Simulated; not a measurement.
## Which settings matter for the resistivity of TaC (Fm-3m)

Wanted: the sensitivity of the electron–phonon results for TaC (Fm-3m) to each numerical setting, wrong inputs included.

Method: DFT PBE, scalar-relativistic, plane waves, PAW.

Experimental background.

For TaC (single crystal grown from Co flux, possibly slightly carbon deficient), “Superconductivity in centrosymmetric topological superconductor candidate TaC” (2021, arxiv:2102.02003) gives, by specific heat: Sommerfeld coefficient γ (normal-state coefficient of the superconducting part, from s-wave fit …) 2.21 mJ/(mol K²).

### 1. Starting point

Symmetry: Fm-3m, No. 225, cubic system. The conventional cell has a = 4.446 Å, b = 4.446 Å, c = 4.446 Å, α = 90.00°, β = 90.00°, γ = 90.00°. Ta has 6 C at 2.22 Å nearest. Nearest to C lie 6 Ta at 2.22 Å. Farther neighbours are not listed.

### 2. Relaxation

The structure is brought to rest under this functional.

input.yaml

```yaml
crystal:
  lattice:
    - [0.0, 2.223, 2.223]
    - [2.223, 0.0, 2.223]
    - [2.223, 2.223, 0.0]
  atoms:
    - { symbol: Ta, position: [0.0, 0.0, 0.0] }
    - { symbol: C, position: [0.5, 0.5, 0.5] }
kpoints:
  mp_grid: { grid: [12, 12, 12] }
hamiltonian:
  xc: pbe
scf:
  occupations: { method: gaussian, width: 0.1 }
output:
  forces: true
  stress: true
  eigenvalues: true
relax:
  adjacent_minimum: "off"
  f_tol: 0.005
  max_steps: 80
  cell: { stress_tol: 0.05 }
```

Started as:

```bash
dft run input.yaml --threads 4 --pin off --max-ram 10240MiB --backend cpu --events-out ev --progress --plain --runs-dir out
```

Numbers of over 12 decimals in the logs are rounded to 6 here.

The program printed:

```text
[the first part of the log is left out]
  E_hartree    = 190.118749
  E_xc         = -267.887201
  E_vxc        = -265.463151  (∫ρ·V_xc dr)
  E_paw        = -8495.811587  (= ΣΔE_a)
  E_vpaw       = -119.825557  (= ΣTr[D̂ρ^β])
  E_aug_tail   = 0.000165  (compensation charges beyond the density's cutoff)
  E_ewald      = -1546.788898
  E_smearing   = -0.005132  (= −TS)
  E_closure    = 0.000000  (closes the sum)
  Σ components = -10184.384774   (vs F -10184.384774, Δ=0.00e0)
--- Forces (eV/Å), atoms counted from 1 ---
  atom   1  Ta    -0.00000000     0.00000000     0.00000000
  atom   2  C      0.00000000    -0.00000000    -0.00000000
  max |Σ_I F_I| component: 2.76e-30 eV/Å
--- Stress (GPa, compression-positive) ---
        0.047581      -0.000000      -0.000000
       -0.000000       0.047581      -0.000000
       -0.000000      -0.000000       0.047581
  P = ⅓ Tr σ = 0.0476 GPa (0.476 kbar)
--- Band table (eV; the first three rows and the last of 72) ---
  k-point 0: bands = ["-49.0625", "-15.3336", "-15.3336", "-15.3336", "5.0240", "18.4213", "18.4213", "18.4213", "19.2452", "19.2452", "19.2452", "20.3752", "20.3752"]
  k-point 1: bands = ["-49.0597", "-15.3818", "-15.3385", "-15.3385", "5.2142", "17.4982", "17.8995", "17.8995", "18.9062", "18.9062", "19.7575", "21.6157", "21.6157"]
  k-point 2: bands = ["-49.0518", "-15.5112", "-15.3517", "-15.3517", "5.7596", "16.0491", "16.7059", "16.7059", "19.3584", "19.3584", "20.2453", "23.4640", "23.4640"]
  k-point 71: bands = ["-49.0047", "-15.7569", "-15.7569", "-15.5809", "7.9716", "14.4936", "14.7666", "14.7666", "21.3140", "21.3140", "23.7591", "24.6002", "25.9631"]
--- Relaxed structure (4 steps of the walk, 4 accepted, 1 SCFs on fresh bases) ---
  F+E_penalty+E_count = -10184.38477400 eV   max|allowed force component| = 2.038e-30 eV/Å   (the final SCF, on the basis selected at the relaxed cell)
  cell:  # Å, volume = 22.4132 Å³
    - [0, 2.237816, 2.237816]
    - [2.237816, 0, 2.237816]
    - [2.237816, 2.237816, 0]
  atoms:
    - { symbol: Ta, position: [0, 0, 0] }
    - { symbol: C, position: [0.5, 0.5, 0.5] }
```

Run time: 1.7 s. Hardware: 4 threads of Intel Xeon Platinum 8559C (Emerald Rapids), shared host; peak memory 0.37 GiB; 5.1 s of CPU time.

Step by step:

| step | energy less that of the first step (eV) | largest force component (eV/Å) | pressure (GPa) | volume (Å³) |
| --- | --- | --- | --- | --- |
| 1 | 0.0000 | 0.0000 | 6.79 | 21.97 |
| 2 | -0.0051 | 0.0000 | -3.55 | 22.66 |
| 3 | -0.0083 | 0.0000 | -0.11 | 22.42 |
| 4 | -0.0084 | 0.0000 | 0.00 | 22.41 |
| 5 | -0.0093 | 0.0000 | 0.05 | 22.41 |

The log counts 1 steps on a newly chosen plane-wave basis, not all of them marked here; energy and pressure can jump at such steps.

```
conventional cell, symmetrised  before  after  change
                         a (Å)   4.446  4.476  +0.7 %
                         b (Å)   4.446  4.476  +0.7 %
                         c (Å)   4.446  4.476  +0.7 %
              volume (Å³/atom)   10.99  11.21  +2.0 %
```

The relaxed structure:

```cif
data_structure
_symmetry_space_group_name_H-M 'P 1'
_symmetry_Int_Tables_number 1
_cell_length_a 3.1647
_cell_length_b 3.1647
_cell_length_c 3.1647
_cell_angle_alpha 60.000
_cell_angle_beta 60.000
_cell_angle_gamma 60.000
_cell_volume 22.41
loop_
_atom_site_label
_atom_site_type_symbol
_atom_site_fract_x
_atom_site_fract_y
_atom_site_fract_z
_atom_site_occupancy
Ta1 Ta 0.00000 0.00000 0.00000 1
C2 C 0.50000 0.50000 0.50000 1
```

This step gave:

```
pressure          : 0.04758 GPa
volume per atom   : 11.21 Å³
metallic on mesh  : yes
gap on the k-mesh : 0 eV
```

The largest force is now zero by symmetry and the largest stress component 0.048 GPa, small enough for phonons.

### 3. Resistivity: k mesh 12×12×12

The k mesh carries the ground state and the response; it alone departs from the middle rung (q 3×3×3, k 9×9×9, scattering 12×12×12, Methfessel–Paxton 0.2 eV or Gaussian 0.15 eV for a magnet, default cutoff).

input.yaml

```yaml
crystal:
  lattice:
    - [0.0, 2.2378159786, 2.2378159786]
    - [2.2378159786, 0.0, 2.2378159786]
    - [2.2378159786, 2.2378159786, 0.0]
  atoms:
    - { symbol: Ta, position: [0.0, 0.0, 0.0] }
    - { symbol: C, position: [0.5, 0.5, 0.5] }
kpoints:
  mp_grid: { grid: [12, 12, 12] }
hamiltonian:
  xc: pbe
scf:
  occupations: { method: methfessel_paxton, width: 0.2 }
output:
  eigenvalues: true
phonons:
  method: dfpt
  qmesh: [3, 3, 3]
  temperatures: { t_max: 1000, t_step: 50 }
  qpath:
    path:
      - [[0.0, 0.0, 0.0], [0.5, 0.0, 0.5], [0.625, 0.25, 0.625]]
      - [[0.375, 0.375, 0.75], [0.0, 0.0, 0.0], [0.5, 0.5, 0.5], [0.5, 0.25, 0.75], [0.5, 0.0, 0.5]]
    npoints: 10
  electrical_resistivity:
    mesh: [12, 12, 12]
    temperatures: [20.0, 50.0, 80.0, 100.0, 150.0, 200.0, 273.0, 300.0, 400.0, 500.0, 600.0, 800.0]
  superconductivity: { mesh: [12, 12, 12], eliashberg_equations: false }
```

The program printed:

```text
[...]
Crystal: 2 atoms, lattice volume = 22.413 Å³
Basis set: ecut = 420 eV, 411 PW (Γ), exchange–correlation on 48×48×48 points (8 copies of the dense FFT grid, shifted against one another)
Bands: 13, of which v1, the nominal top of the filled ones, is band 9 counted from 1 (8 counted from 0)
Symmetry: 48 space group operations
k-points: 72 of 1728
[...]
SCF iter   1: F=—  HF=-10184.383820 eV  |F-HF|=—  |Δ(HF+E_count)|=         —  Δρ=2.06e-3  dr2=8.51e-4  ethr=1.77e-3  ⟨swp⟩=5.1  Hψ=10817  notcnv=0  defer=9
automatic band count: the SCF goes on with 17 bands, as 13 were too few: they end inside the smearing window of the response
[...]
SCF iter   2: F=—  HF=-10184.383451 eV  |F-HF|=—  |Δ(HF+E_count)|=   3.69e-4  S|Δr|=    0.00e0  Δρ=1.58e-3  dr2=5.99e-4  ethr=5.01e-6  ⟨swp⟩=2.0  Hψ=1972  notcnv=0  defer=9
[...]
SCF iter   7: F=-10184.383408 eV  HF=-10184.383408 eV  |F-HF|=3.64e-12  |Δ(HF+E_count)|=  1.82e-11  S|Δr|=    0.00e0  Δρ=2.27e-7  dr2=6.00e-12  ethr=1.00e-12  ⟨swp⟩=7.2  Hψ=5791  notcnv=0
SCF 1 converged in 7 iterations: F = -10184.383408 eV  dr2 = 6.00e-12
[...]
phonons: the bands overlap, so this run is a metal and interpolates without the dipole-dipole term. If the crystal is really an insulator or semiconductor, its LO-TO splitting is missing
NSCF: frozen V_eff on 72 k-points
[...]
DFPT response loops at q = (0, 0, 0) (fractional): preconditioner auto → Kerker (q_TF=auto, 2.605 Å⁻¹) (partly filled bands, converged f_vac=0.000); β = 1.00, the filter's whole step (`scf.mixing.beta` (0.50) is not read by the response loops under this deck's `scf.mixing.preconditioner`; to damp them name `kerker` or `kerker_dos`, under which they read `scf.mixing.beta`, and type it under 1.00, their step now; both keys bind the ground state too); Broyden in place of MSR1
[...]
Bands: 17, of which v1, the nominal top of the filled ones, is band 9 counted from 1 (8 counted from 0)
SCF iter   1: F=—  HF=-10184.383820 eV  |F-HF|=—  |Δ(HF+E_count)|=         —  Δρ=2.06e-3  dr2=8.51e-4  ethr=1.77e-3  ⟨swp⟩=5.1  Hψ=6161  notcnv=0  defer=9
[...]
SCF iter   7: F=-10184.383408 eV  HF=-10184.383408 eV  |F-HF|=0.00e0  |Δ(HF+E_count)|=  1.82e-11  S|Δr|=    0.00e0  Δρ=2.27e-7  dr2=5.96e-12  ethr=1.00e-12  ⟨swp⟩=1.0  Hψ=3067  notcnv=0
SCF 2 converged in 7 iterations: F = -10184.383408 eV  dr2 = 5.96e-12
[...]
SCF converged after 7 iterations
Stability not checked: this state was not tested for a lower state beside it, because cold or Methfessel-Paxton smearing, or corrected tetrahedra, fill the levels in a way that the test cannot read (fill_not_monotonic; see scf.lower_state_search)
Free energy (F): -10184.383408 eV
[...]
Internal energy: -10184.380285 eV  (E = F + TS)
E sigma→0 (E₀):  -10184.382627 eV
Entropy (-TS):   -0.003123 eV (-1.561 meV/atom)
Fermi energy:    19.710184 eV
[...]
--- Band table (eV; the first three rows and the last of 72) ---
  k-point 0: bands = [... 5 lower, 18.4211, 18.4211, 18.4211, 19.2458, 19.2458, 19.2458, 20.3750, 20.3750, ... 4 higher]
  k-point 1: bands = [... 5 lower, 17.4983, 17.8996, 17.8996, 18.9061, 18.9061, 19.7577, 21.6157, 21.6157, ... 4 higher]
  k-point 2: bands = [... 5 lower, 16.0492, 16.7060, 16.7060, 19.3582, 19.3582, 20.2455, 23.4640, 23.4640, ... 4 higher]
  k-point 71: bands = [... 5 lower, 14.4939, 14.7667, 14.7667, 21.3140, 21.3140, 23.7587, 24.6000, 25.9630, ... 4 higher]
--- Phonons (Γ-DFPT): 2 representative perturbations + reference (Σ response iterations 8) ---
  ASR residual: 1.606e-4 → 0.000e0 eV/Å²; symmetrization residual: 1.496e-7 eV/Å²
  ASR residual per site (eV/Å²): 1.61e-4 1.23e-4
  Γ frequencies (cm⁻¹): 0.00 0.00 0.00 544.30 544.30 544.30
--- Phonons (arbitrary-q DFPT): 4 irreducible q on the 3×3×3 mesh ---
  q = [0.0000, 0.0000, 0.0000] (star 1, of the zone-centre solve; hermiticity 2.44e-8, symmetrization 1.74e-13): -0.00 -0.00 0.00 544.30 544.30 544.30
  q = [0.0000, 0.0000, 0.3333] (star 8, 2 solved perturbations on 936 of 1728 k-point pairs; hermiticity 2.57e-9, symmetrization 4.68e-14): 100.13 100.13 151.86 586.56 586.56 630.85
  q = [0.0000, 0.3333, 0.3333] (star 6, 4 solved perturbations in 1608 linear systems a pass and spin channel, the states on 510 of 1728 k-point pairs; hermiticity 2.14e-8, symmetrization 1.08e-12): 67.48 135.35 135.35 545.74 545.74 583.48
[...]
sum rule: each row above includes the acoustic sum rule's correction from the zone centre's row sums; it moved no ω² by more than (1.67 cm⁻¹)²
  mesh force constants: q→R imaginary residual 1.53e-16; ASR residual 1.606e-4 → 0.000e0 eV/Å²; symmetrization residual 1.421e-14 eV/Å²
  interpolated dispersion: 62 rows × 6 modes
  density of states and harmonic sums: on the 24×24×24 q-mesh, interpolated from the force constants of a 3×3×3 supercell (no non-analytic term)
  largest difference from the sums on the solved wave vectors: F 2.10e-2 eV, S 3.05e-5 and C_V 9.56e-6 eV/K
  zero-point energy: 0.130663 eV/cell   skipped modes (ω ≤ 0): 3   left out of the sums: 3.62e-5 of the cell's modes: C_V's classical limit lies that fraction below 3 k_B per atom; for a crystal, a wire or a layer, F and S can be off by more, and a phonons.interpolated_qmesh denser along its periods is the remedy for the sampling
--- Electrical resistivity: potentials and phonons of a 3×3×3 supercell ---
  scattering by harmonic phonons alone, with no dipole-dipole term; scattering by other electrons, impurities, surfaces and spin disorder is left out, and so is spin–orbit coupling
  the resistivity is that of a variational response, whose dependence on the energy is improved iteratively
  at the Fermi level of each mesh (of a tensor a third of its trace):
           mesh   spin    states/(eV spin)  plasma energy (eV)         λ      λ_tr    ħω_log (meV)
       12×12×12                     0.3126              8.0425    0.7876    1.0449          21.109
          6×6×6                     0.2925              7.3285    0.7221    0.9648          20.531
          3×3×3                     0.2490              7.4624    0.6235    0.6995          18.897
  resistivity on the deck's mesh, µΩ·cm:
     T (K)       trace/3  mesh converged            xx            yy            zz    lowest order   relaxation time
     20.00     6.1869e-3              no     6.1869e-3     6.1869e-3     6.1869e-3       2.5740e-2         7.6865e-3
     50.00     7.1715e-1              no     7.1715e-1     7.1715e-1     7.1715e-1        1.0969e0         6.1605e-1
     80.00      2.5493e0              no      2.5493e0      2.5493e0      2.5493e0        2.9207e0          1.9522e0
    100.00      3.8439e0              no      3.8439e0      3.8439e0      3.8439e0        4.1732e0          2.9026e0
    150.00      6.9747e0              no      6.9747e0      6.9747e0      6.9747e0        7.3225e0          5.2660e0
    200.00      1.0154e1              no      1.0154e1      1.0154e1      1.0154e1        1.0586e1          7.7184e0
    273.00      1.4955e1              no      1.4955e1      1.4955e1      1.4955e1        1.5507e1          1.1468e1
    300.00      1.6753e1              no      1.6753e1      1.6753e1      1.6753e1        1.7346e1          1.2878e1
    400.00      2.3398e1              no      2.3398e1      2.3398e1      2.3398e1        2.4143e1          1.8101e1
    500.00      2.9964e1              no      2.9964e1      2.9964e1      2.9964e1        3.0870e1          2.3268e1
    600.00      3.6445e1              no      3.6445e1      3.6445e1      3.6445e1        3.7521e1          2.8368e1
    800.00      4.9204e1              no      4.9204e1      4.9204e1      4.9204e1        5.0640e1          3.8421e1
  mean free path at 20 K (of a tensor a third of its trace): 14522 nm by what each carries, 11713 by the Fermi surface alone
  Hall coefficient in a weak field at 20 K (a third of the trace): -1.182e-10 m³/C (as a tensor it moves by 12.7 % between the two finest meshes); by each state's relaxation time: -1.238e-10 m³/C; by a constant relaxation time: -1.012e-10 m³/C
[...]
the resistivity times a path that all electrons share, by the Fermi surface of the deck's mesh alone (a third of the trace): 7.247e-16 Ω·m²
  not converged in the mesh (λ; λ_tr; the resistivity at 20 K by 19.21 %; the resistivity at 50 K by 17.27 %; the resistivity at 80 K by 13.43 %; the resistivity at 100 K by 12.49 %; the resistivity at 150 K by 11.65 %; the resistivity at 200 K by 11.25 %; the resistivity at 273 K by 10.89 %; the resistivity at 300 K by 10.80 %; the resistivity at 400 K by 10.66 %; the resistivity at 500 K by 10.69 %; the resistivity [...]
  vibrations of 27 cells: unjudged by the run; compare a larger repeat
  the changes of the potential over all sites missed a rigid shift's by 0.00 % (the site terms' by 0.02 %)
  at the force constants' own smearing the fine mesh and the k-points of their solves give squared frequencies that differ by 49.2 % of the larger at the most, at (0, 0.3333, 0.3333)
--- Superconductivity: potentials and phonons of a 3×3×3 supercell ---
  pairing by harmonic phonons, in the closed forms alone; spin fluctuations are left out, and so is spin–orbit coupling
           mesh         λ    ħω_log (meV)  μ* declared at (meV)
       12×12×12    0.7876          21.109               37.391
          6×6×6    0.7221          20.531               36.458
          3×3×3    0.6235          18.897               33.512
  λ by the species' shares of the modes' patterns: Ta 0.6152, C 0.1724
  transition temperature on the deck's mesh (K), isotropic and anisotropic, restricted to the Fermi surface (FSR) and over the full bandwidth (FBW), and the last with the density of states resolved in a narrower window:
        μ*   McMillan   Allen–Dynes      iso. FSR      iso. FBW    aniso. FSR    aniso. FBW  narrow window
      0.08     12.653        13.407             -             -             -             -              -
      0.10     11.115        11.709             -             -             -             -              -
      0.12      9.641        10.107             -             -             -             -              -
      0.13      8.931         9.343             -             -             -             -              -
      0.14      8.241         8.604             -             -             -             -              -
      0.16      6.926         7.205             -             -             -             -              -
      0.20      4.591         4.749             -             -             -             -              -
  not judged without the Eliashberg equations: between neighbouring meshes, the two finest first, λ moves by 8.31 % and 13.65 %
  vibrations of 27 cells: unjudged by the run; compare a larger repeat
[...]
```

The job ended after 87 s (4 threads; peak memory 2.7 GiB).

Numbers from this step:

| Item | Value |
| --- | --- |
| zero point energy | 0.1307 eV/cell |
| share of imaginary modes in the plain interpolation between solved wavevectors | 0 |
| highest frequency, solved or plainly interpolated | 660.7 cm⁻¹ |
| Debye temperature (second moment) | 784 K |
| resistivity at 300 K | 16.75 μΩ cm |
| coupling constant λ | 0.7876 |
| density of states at the Fermi level | 0.3126 states/eV a spin and cell |
| log mean phonon energy ħω_log | 21.11 meV |
| transport coupling constant λ_tr | 1.045, 1.045, 1.045 (xx, yy, zz) |
| Drude plasma energy | 8.043, 8.043, 8.043 eV (xx, yy, zz) |
| resistivity times mean free path | 7.247, 7.247, 7.247 × 10⁻¹⁶ Ω m² (xx, yy, zz) |
| second-moment phonon energy ħω₂ | 37.39 meV |
| coupling λ by branch | 0.284, 0.177, 0.156, 0.0525, 0.0528, 0.0651 (branches by rank of frequency) |

Solved on the 3×3×3 mesh alone; all other wavevectors are interpolated. The phonon branches at the labelled points (cm⁻¹):

```csv
point,branch 1,branch 2,branch 3,branch 4,branch 5,branch 6
Γ,0,0,0,544,544,544
halfway,60,131,131,547,547,595
X,113,122,122,538,543,543
halfway,122,124,126,543,554,557
U,113,122,150,553,581,588
jump to K,113,122,150,553,581,588
halfway,72,121,152,555,587,612
Γ,0,0,0,544,544,544
halfway,95,95,144,567,567,600
L,96,96,155,610,610,661
halfway,95,128,150,583,599,622
W,79,151,151,556,556,612
halfway,106,134,138,546,550,578
X,113,122,122,538,543,543
```

The phonon branches as a text plot (rows in cm⁻¹):

```
    647 |                                     *******
    619 |                   *****            *  ************
    592 |    *****       ***   ***         *****   *****    **
    564 |  **     **   **************    ****          ********
    537 |*****************        ********                   ****
    509 |
    482 |
    454 |
    427 |
    399 |
    372 |
    344 |
    317 |
    289 |
    262 |
    234 |
    206 |
    179 |                   ***
    151 |                ***   **           ******************
    124 |    ***********************      **        ****      ***
     96 |   *     ***      **     ***      **************   **
     69 |  *******           ********    **              ***
     41 | *                         **  **
     14 |*                            ***
         Γ           X  U|K            Γ         L        W     X
```

The Eliashberg function α²F has structure finer than the step of the table below, so its rows give means over 2.5 meV, whole bins alone (the curve runs from 0.324 to 82.7 meV). Peaks (meV: height): α²F 12.65: 0.641, 19.14: 0.712, 74.93: 1.06, 76.88: 0.638; α²F tr 12.65: 0.963, 15.89: 0.772, 19.14: 0.896, 74.93: 1.27, 76.88: 0.723.

The Eliashberg function α²F by phonon energy; means over each step:

| phonon energy (meV) | α²F | α²F tr |
| --- | --- | --- |
| 2.5 | 2.4e-5 | 0 |
| 5.0 | 5.6e-4 | 1.5e-4 |
| 7.5 | 0.00216 | 8.1e-4 |
| 10.0 | 0.0481 | 0.0677 |
| 12.5 | 0.500 | 0.743 |
| 15.0 | 0.465 | 0.666 |
| 17.5 | 0.428 | 0.576 |
| 20.0 | 0.454 | 0.559 |
| 22.5 | 0.00585 | 0.00624 |
| 25.0 | 0 | 0 |
| 27.5 | 0 | 0 |
| 30.0 | 0 | 0 |
| 32.5 | 0 | 0 |
| 35.0 | 0 | 0 |
| 37.5 | 0 | 0 |
| 40.0 | 0 | 0 |
| 42.5 | 0 | 0 |
| 45.0 | 0 | 0 |
| 47.5 | 0 | 0 |
| 50.0 | 0 | 0 |
| 52.5 | 0 | 0 |
| 55.0 | 0 | 0 |
| 57.5 | 0 | 0 |
| 60.0 | 0 | 0 |
| 62.5 | 0 | 0 |
| 65.0 | 0 | 0 |
| 67.5 | 0.0880 | 0.0663 |
| 70.0 | 0.323 | 0.293 |
| 72.5 | 0.522 | 0.515 |
| 75.0 | 0.727 | 0.856 |
| 77.5 | 0.517 | 0.607 |
| 80.0 | 0.319 | 0.406 |

(Continued in part 2 of 6.)

[Logs are printed without paths, hosts, clocks, repeated set-up lines and the standing remarks that a program may print on its own settings, such as how far it seeks lower states.]

[Hosts, paths, dates, database ids (printed as entryN), source tags and the programs' standing remarks are cut or masked in the printed files.]
